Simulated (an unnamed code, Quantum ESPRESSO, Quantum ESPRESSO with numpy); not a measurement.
# Quantum ESPRESSO and the unnamed code on the carriers of CaS (Oldhamite)

Aim: do two plane-wave programs agree on the gap, masses and deformation potentials of CaS (Oldhamite)?

Program: Quantum ESPRESSO 7.5 and the unnamed code. Level of theory: DFT PBE, scalar-relativistic, plane waves, GBRV ultrasoft pseudopotentials, in the first sound run; inputs show where later runs differ. Results are calculated unless marked as measured.

This is a report of a sequence of runs, with most program output left out.

The database entry behind the starting cell differs from later determinations by our own check (0.1 to 0.3 % short, probably kX units), so it need not match the best structure at ambient conditions.

## (1) The starting structure

It takes space group Fm-3m (No. 225, cubic). Conventional cell: a = 5.686 Å, b = 5.686 Å, c = 5.686 Å, α = 90.00°, β = 90.00°, γ = 90.00°. Nearest to Ca lie 6 S at 2.84 Å. S has 6 Ca at 2.84 Å nearest. Farther neighbours and most contacts between anions are not listed.

## (2) Ground state, Quantum ESPRESSO

The self-consistent density of the unstrained cell, on which its band runs build.

The input, scf.in:

```
&CONTROL
  calculation = 'scf'
  prefix      = 'x'
  outdir      = './tmp'
  pseudo_dir  = './pseudo'
  tprnfor     = .true.
  tstress     = .true.
/
&SYSTEM
  ibrav       = 0
  nat         = 2
  ntyp        = 2
  ecutwfc     = 40.0
  ecutrho     = 240.0
  occupations = 'fixed'
  nbnd        = 10
/
&ELECTRONS
  conv_thr         = 1.0d-12
  mixing_beta      = 0.7
  electron_maxstep = 100
/
ATOMIC_SPECIES
 Ca     40.0780  Ca.upf
 S      32.0600  S.upf
CELL_PARAMETERS angstrom
     0.000000000    2.843000000    2.843000000
     2.843000000    0.000000000    2.843000000
     2.843000000    2.843000000    0.000000000
ATOMIC_POSITIONS crystal
 Ca     0.000000000   0.000000000   0.000000000
 S      0.500000000   0.500000000   0.500000000
K_POINTS automatic
 8 8 8 0 0 0
```

The run is started by

```sh
OMP_NUM_THREADS=1 mpirun -n 4 pw.x -nk 4 -in scf.in > scf.out
```

4 MPI ranks of Intel Xeon Platinum 8488C (Sapphire Rapids), shared host.

Numbers from this step:

- free energy: -1351.6152 eV
- energy per atom: -675.8076 eV
- volume per atom: 22.98 Å³
- pressure: 0.743 GPa
- gap on the ground-state mesh: 2.355 eV

At this level the gap is 2.35 eV on the k-mesh of the self-consistent run, which can miss the band edges.

## (3) Bands over the whole zone, Quantum ESPRESSO

Transport needs the bands over the whole zone. They are solved at fixed density on 20×20×20 points, with empty bands.

The input, nscf.in:

```
&CONTROL
  verbosity = 'high'
  calculation = 'nscf'
  prefix      = 'x'
  outdir      = './tmp'
  pseudo_dir  = './pseudo'
/
&SYSTEM
  nbnd = 16
  ibrav       = 0
  nat         = 2
  ntyp        = 2
  ecutwfc     = 40.0
  ecutrho     = 240.0
  occupations = 'fixed'
/
&ELECTRONS
  diago_full_acc = .true.
  diago_thr_init = 1.0d-9
  conv_thr         = 1.0d-12
  mixing_beta      = 0.7
  electron_maxstep = 100
/
ATOMIC_SPECIES
 Ca     40.0780  Ca.upf
 S      32.0600  S.upf
CELL_PARAMETERS angstrom
     0.000000000    2.843000000    2.843000000
     2.843000000    0.000000000    2.843000000
     2.843000000    2.843000000    0.000000000
ATOMIC_POSITIONS crystal
 Ca     0.000000000   0.000000000   0.000000000
 S      0.500000000   0.500000000   0.500000000
K_POINTS automatic
 20 20 20 0 0 0
```

The run is started by

```sh
OMP_NUM_THREADS=1 mpirun -n 4 pw.x -nk 4 -in nscf.in > nscf.out
```

Hardware: 4 MPI ranks.

This step gave:

```yaml
gap_on_the_band_mesh: 2.355 eV
```

## (4) Effective masses, Quantum ESPRESSO

Central differences along 13 directions give the curvature at each extremum. Two step lengths are used, which the caption names.

bands.in, as its differences from nscf.in of step 3:

```diff
@@ -2,3 +2,3 @@
   verbosity = 'high'
-  calculation = 'nscf'
+  calculation = 'bands'
   prefix      = 'x'
@@ -33,3 +33,12 @@
  S      0.500000000   0.500000000   0.500000000
-K_POINTS automatic
- 20 20 20 0 0 0
+K_POINTS crystal
+ 106
+   0.000000000 -0.500000000 -0.500000000 1
+   0.000000000 -0.481900900 -0.481900900 1
+   0.018099100 -0.500000000 -0.481900900 1
+   0.018099100 -0.481900900 -0.500000000 1
+   0.012797996 -0.487202004 -0.474404007 1
+  -0.012797996 -0.487202004 -0.500000000 1
+   0.012797996 -0.474404007 -0.487202004 1
+  -0.012797996 -0.500000000 -0.487202004 1
+      [... 98 more points cut here ...]
```

The run is started by

```sh
OMP_NUM_THREADS=1 mpirun -n 4 pw.x -nk 4 -in bands.in > bands.out
```

Numbers from this step:

- gap: 2.355 eV
- least direct gap at the extrema: 3.164 eV

Principal masses from central differences at 0.008 and 0.03 1/Å; none where several bands meet, where no mass tensor could be fitted or where the gap at the point is too small for a parabola; 0.04 and 0.08 1/Å away from Γ, extrapolated to zero step, since the plane-wave count jumps with k. Band extrema:

```tsv
band	point	k1	k2	k3	valleys in the zone	degeneracy	E - E_VBM (eV)	direct gap there (eV)	m1 (m_e)	m2 (m_e)	m3 (m_e)	DOS mass of one valley (m_e)	conductivity mass (m_e)	non-parabolicity (1/eV)
conduction	X	0	-0.5	-0.5	3	1	2.355	3.164	0.311	0.311	1.42	0.516	0.42	-
valence	Γ	0	0	0	1	3	0	4.166	-	-	-	-	-	-
```

Cartesian directions of the cell. Directional masses, by row:

```tsv
band	point	branch from the edge	offset from the edge (eV)	m along 100 (m_e)	m along 010 (m_e)	m along 001 (m_e)	m along 110 (m_e)	m along 101 (m_e)	m along 011 (m_e)	m along 111 (m_e)
conduction	X	1	0	1.42	0.311	0.311	0.51	0.51	0.311	0.42
valence	Γ	1	0	1.21	1.21	1.21	1.21	1.21	1.21	0.853
valence	Γ	2	0	1.21	1.21	1.21	0.744	0.744	0.744	0.853
valence	Γ	3	0	0.227	0.227	0.227	0.258	0.258	0.258	0.269
```

The refined gap is 2.355 eV, within a few meV of the value on the ground-state mesh. The valence top is threefold here, which spin–orbit coupling would split.

## (5) Transport from the interpolated bands, Quantum ESPRESSO

Boltzmann transport with one relaxation time: doping only moves the chemical potential, and τ drops out of the Seebeck and Hall coefficients.

This step: DFT PBE, scalar-relativistic, plane waves, GBRV ultrasoft pseudopotentials (Quantum ESPRESSO with numpy post-processing).

Numbers from this step:

| Item | Value |
| --- | --- |
| hole density-of-states mass at 300 K | 1.69 m_e, all valleys |
| electron density-of-states mass at 300 K | 1.08 m_e, all valleys; rough where light |
| gap used | 2.355 eV |

Mean of the diagonal. The Seebeck coefficient by n-type doping:

```tsv
n-type doping (cm^-3)	300 K (μV/K)	600 K (μV/K)	900 K (μV/K)
1.0e17	-702	-793	-846
1.0e18	-504	-595	-648
3.0e18	-410	-500	-553
1.0e19	-308	-397	-450
3.0e19	-219	-304	-356
1.0e20	-132	-207	-256
3.0e20	-71.4	-128	-171
1.0e21	-33	-65.1	-94.5
```

Mean of the diagonal. Table of Seebeck coefficient by p-type doping:

```tsv
p-type doping (cm^-3)	300 K (μV/K)	600 K (μV/K)	900 K (μV/K)
1.0e17	763	855	911
1.0e18	564	657	713
3.0e18	470	562	618
1.0e19	367	459	515
3.0e19	276	365	421
1.0e20	181	265	319
3.0e20	107	179	230
1.0e21	53.4	102	144
```

Settings: bands on 20×20×20 points, 1607 star functions (5 a point), sums on 120×120×120; no shift of the gap.

## (6) Deformation potentials, Quantum ESPRESSO

Levels of different cells share no zero. Differences between bands need none; single edges are taken against the potential at the nuclei and a deep semicore band.

This step gave:

- bulk modulus: 60.3 GPa
- conduction volume potential: 5.813 eV, from the deepest semicore band
- valence volume potential: 3.555 eV, from the deepest semicore band
- C11: 131.3 GPa
- C12: 24.7 GPa
- C44: 33.8 GPa
- shear deformation potential b: -0.249 eV (Bir-Pikus, valence band at Γ)
- shear deformation potential d: -2.968 eV (Bir-Pikus, valence band at Γ)
- Ξu of the X valleys: 0.546 eV, Herring-Vogt Xi_u of that conduction valley
- effective acoustic potentials: 5.83, 5.01 eV, electrons and holes, as the scattering model takes them: the volume part, with a shear part where a uniaxial potential or b and d were obtained; below cubic symmetry the r.m.s. over the strain directions that were run, each counted once
- volume deformation potential of the gap: 2.259 eV, dE_gap/dlnV
- pressure coefficient of the gap: -37.4 meV/GPa

Central differences at +-0.01; hydro per unit volume strain; trig: xy = yz = xz; mean over a degenerate set; potential at the nuclei: smooth potential under a Gaussian of 0.2 Å, mean over atoms; neither reference gives absolute potentials. Deformation, by row:

```tsv
strain	band	point	kx (Å⁻¹)	ky (Å⁻¹)	kz (Å⁻¹)	dE/d(strain), from the electrostatic potential at the nuclei (eV)	the same from the deepest semicore band (eV)	lowest branch less the mean (eV)	highest branch less the mean (eV)
hydro	conduction	X	-1.105	0	0	4.359	5.813	-	-
hydro	valence	Γ	0	0	0	2.1	3.555	0	0
zz	conduction	X	-1.105	0	0	4.177	5.634	-	-
zz	conduction	X	0	0	-1.105	4.724	6.18	-	-
zz	valence	Γ	0	0	0	2.099	3.556	-0.499	0.249
trig	conduction	X	-1.105	0	0	-0.019	-0.015	-	-
trig	valence	Γ	0	0	0	0.004	0.008	-10.28	5.14
```

One per cent more volume, by uniform scaling, moves the gap of 2.35 eV by +23 meV.

## (7) Zone-centre phonons and dielectric response, Quantum ESPRESSO

Polar scattering is set by the two dielectric constants and the longitudinal optical modes, which linear response at the zone centre gives.

This step: DFT PBE, scalar-relativistic, plane waves, GBRV ultrasoft pseudopotentials (Quantum ESPRESSO 7.5).

The input, ph.in:

```
phonons
&INPUTPH
  prefix = 'x'
  outdir = './tmp'
  fildyn = 'g.dyn'
  tr2_ph = 1.0d-16
  epsil  = .true.
/
0.000000000 0.000000000 0.000000000
```

scf.in is that of step 2.

The run is started by

```sh
OMP_NUM_THREADS=1 mpirun -n 4 ph.x -nk 4 -in ph.in > ph.out
```

This step gave:

```yaml
gamma_frequencies: -6.75, -6.75, -6.75, 221.1, 221.1, 221.1 cm⁻¹ (negative: imaginary), no sum rule, no LO-TO term
gamma_symmetry: T_1u G_15 G_4- I, T_1u G_15 G_4- I, T_1u G_15 G_4- I, T_1u G_15 G_4- I, T_1u G_15 G_4- I, T_1u G_15 G_4- I
```

ε∞:

```
5.03 0.00 0.00
0.00 5.03 0.00
0.00 0.00 5.03
```

Born charge (rows field, columns displacement), before the sum rule (e), principal values of the symmetric part by kind of site:

```tsv
atom	atoms with these values	low	middle	high	mean
Ca1	1	2.36	2.36	2.36	2.36
S2	1	-2.37	-2.37	-2.37	-2.37
```

In full for S2:

```
-2.37  0.00  0.00
 0.00 -2.37  0.00
 0.00  0.00 -2.37
```

Normalised displacements of the dynamical-matrix file; no sum rule. The modes at Γ (shares of kinetic energy by element, %) (negative means imaginary):

```tsv
mode	frequency (cm⁻¹)	symmetry	Ca %	S %
1	-6.7	T_1u G_15 G_4- I	55	45
2	-6.7	T_1u G_15 G_4- I	55	45
3	-6.7	T_1u G_15 G_4- I	55	45
4	221.1	T_1u G_15 G_4- I	45	55
5	221.1	T_1u G_15 G_4- I	45	55
6	221.1	T_1u G_15 G_4- I	45	55
```

Displacements in mode 6 (221.1 cm⁻¹), the largest set to 1:
```
Ca1 -0.76  0.57  0.80
S2   0.95 -0.70 -1.00
```

The ε∞ is isotropic, 5.03. Mean Born charge (rows field, columns displacement), before the sum rule: Ca1 2.36, S2 -2.37 e.

## (8) Modes, infrared intensities and the static constant, Quantum ESPRESSO

The dynamical matrix is diagonalised with the sum rule, and the modes' dipoles give the ionic part of the static constant.

The input, dynmat.in:

```
&INPUT
  fildyn = 'g.dyn'
  asr    = 'simple'
  fileig = 'dynmat.eig'
  lperm  = .true.
/
```

The run is started by

```sh
dynmat.x -in dynmat.in > dynmat.out
```

Numbers from this step:

```yaml
frequencies: 0, 0, 0, 221.3, 221.3, 221.3 cm⁻¹
```

Unit eigenvectors of the mass-weighted matrix after the sum rule; no LO-TO term. Modes at Γ, with each element's share of the kinetic energy:

```tsv
mode	frequency (cm⁻¹)	symmetry	Ca %	S %
1	0.0	T_1u G_15 G_4- I	56	44
2	0.0	T_1u G_15 G_4- I	56	44
3	0.0	T_1u G_15 G_4- I	56	44
4	221.3	T_1u G_15 G_4- I	44	56
5	221.3	T_1u G_15 G_4- I	44	56
6	221.3	T_1u G_15 G_4- I	44	56
```

Each mode apart, no LO-TO term. Infrared lines, with heights relative to the strongest:

```tsv
position (cm⁻¹)	lines merged	label	IR intensity, relative
221	3	T_1u G_15 G_4- I	100
```

ε₀ (ions relaxed, fixed cell):

```
11.89  0.00  0.00
 0.00 11.89  0.00
 0.00  0.00 11.89
```

The highest mode in this list at Γ, 221.3 cm⁻¹, has its largest share on S (56 % of the kinetic energy). The strongest infrared line lies at 221 cm⁻¹ (T_1u G_15 G_4- I).

## (9) Bands over the whole zone, the unnamed code

This step: DFT PBE, scalar-relativistic, plane waves, PAW; PAW set soft_1 (unnamed code).

The input, input.yaml:

```yaml
crystal:
  lattice:
    - [0.0, 2.843, 2.843]
    - [2.843, 0.0, 2.843]
    - [2.843, 2.843, 0.0]
  atoms:
    - { symbol: Ca, position: [0.0, 0.0, 0.0] }
    - { symbol: S, position: [0.5, 0.5, 0.5] }
kpoints:
  mp_grid: { grid: [8, 8, 8] }
  band_path:
    path:
      - [[0.0, 0.0, 0.0], [0.5, 0.0, 0.5], [0.625, 0.25, 0.625]]
      - [[0.375, 0.375, 0.75], [0.0, 0.0, 0.0], [0.5, 0.5, 0.5], [0.5, 0.25, 0.75], [0.5, 0.0, 0.5]]
    npoints: 8
hamiltonian:
  xc: pbe
  pseudopotentials: { kind: paw, paw: { folder: soft_1 } }
scf:
  occupations: { method: gaussian, width: 0.01 }
  n_extra_bands: 8
output:
  eigenvalues: true
  boltztrap: { nscf_kmesh: [20, 20, 20] }
checkpoint:
  read: start.run
  write: ck
  compress: false
  write_wavefunctions: false
  write_every: 100000
```

The run is started by

```sh
dft run input.yaml --threads 4 --pin off --max-ram 9216MiB --backend cpu --events-out ev --progress --plain --runs-dir out
```

It took 1.3 s on 4 threads; peak memory 0.46 GiB; 4.4 s of CPU time.

Numbers from this step:

```yaml
free_energy: -2723.2626 eV
energy_per_atom: -1361.6313 eV
volume_per_atom: 22.98 Å³/atom
gap_on_the_ground_state_mesh: 2.350 eV
direct_gap_on_the_ground_state_mesh: 3.160 eV
```

The electronic bands at the labelled points (eV, zero at the Fermi level of the run; v1 is the highest filled band, c1 the lowest empty one):

```tsv
point	v3	v2	v1	c1	c2	c3	c4
Γ	-1.18	-1.18	-1.18	2.99	2.99	2.99	3.01
halfway	-3.15	-1.71	-1.71	1.93	3.98	4.04	4.73
X	-3.46	-1.99	-1.99	1.18	4.43	4.87	5.62
halfway	-3.40	-2.36	-2.05	1.59	4.70	5.23	5.51
U	-3.22	-3.05	-2.20	2.50	5.14	5.26	5.27
jump to K	-3.22	-3.05	-2.20	2.50	5.14	5.26	5.27
halfway	-3.28	-2.07	-2.06	3.45	3.78	4.08	4.67
Γ	-1.18	-1.18	-1.18	2.99	2.99	2.99	3.01
halfway	-3.00	-1.85	-1.85	3.11	3.80	3.80	5.01
L	-4.28	-2.34	-2.34	4.05	4.90	5.03	5.03
halfway	-3.81	-2.68	-2.35	3.81	4.13	5.28	5.59
W	-2.96	-2.96	-2.73	3.65	3.65	4.83	5.26
halfway	-3.34	-2.38	-2.38	1.98	4.66	5.15	5.43
X	-3.46	-1.99	-1.99	1.18	4.43	4.87	5.62
```

On this path the gap is indirect, 2.35 eV, with the valence top at Γ and the conduction bottom at X. The least direct gap is 3.16 eV.

## (10) Effective masses, the unnamed code

input.yaml, the sections that differ from step 9:

```yaml
kpoints:
  mp_grid: { grid: [8, 8, 8] }
output:
  eigenvalues: true
  eigenstates:
    kpoints:
      - [0.0, -0.5, -0.5]
      - [0.0, -0.49638018, -0.49638018]
      - [0.00361982, -0.5, -0.49638018]
      - [0.00361982, -0.49638018, -0.5]
      - [0.002559599, -0.497440401, -0.494880801]
      - [-0.002559599, -0.497440401, -0.5]
      - [0.002559599, -0.494880801, -0.497440401]
      - [-0.002559599, -0.5, -0.497440401]
      [... 98 more points cut here ...]
# crystal, hamiltonian, scf, checkpoint: as in step 9
```

Run time: 0.71 s. Hardware: 4 threads; peak memory 0.42 GiB.

This step gave:

* gap: 2.350 eV
* least direct gap at the extrema: 3.160 eV

Principal masses from central differences at 0.008 and 0.03 1/Å; none where several bands meet, where no mass tensor could be fitted or where the gap at the point is too small for a parabola. Band extrema:

```tsv
band	point	k1	k2	k3	valleys in the zone	degeneracy	E - E_VBM (eV)	direct gap there (eV)	m1 (m_e)	m2 (m_e)	m3 (m_e)	DOS mass of one valley (m_e)	conductivity mass (m_e)	non-parabolicity (1/eV)
conduction	X	0	-0.5	-0.5	3	1	2.35	3.16	0.31	0.31	1.42	0.515	0.42	-
valence	Γ	0	0	0	1	3	0	4.162	-	-	-	-	-	-
```

(Continued in part 2 of 2.)

[Launcher and loader lines and one remark on files are left out of these logs.]

[Logs are printed without paths, hosts, clocks, repeated set-up lines and the standing remarks that a program may print on its own settings, such as how far it seeks lower states.]

[Hosts, paths, dates, database ids (printed as entryN), source tags and the programs' standing remarks are cut or masked in the printed files.]
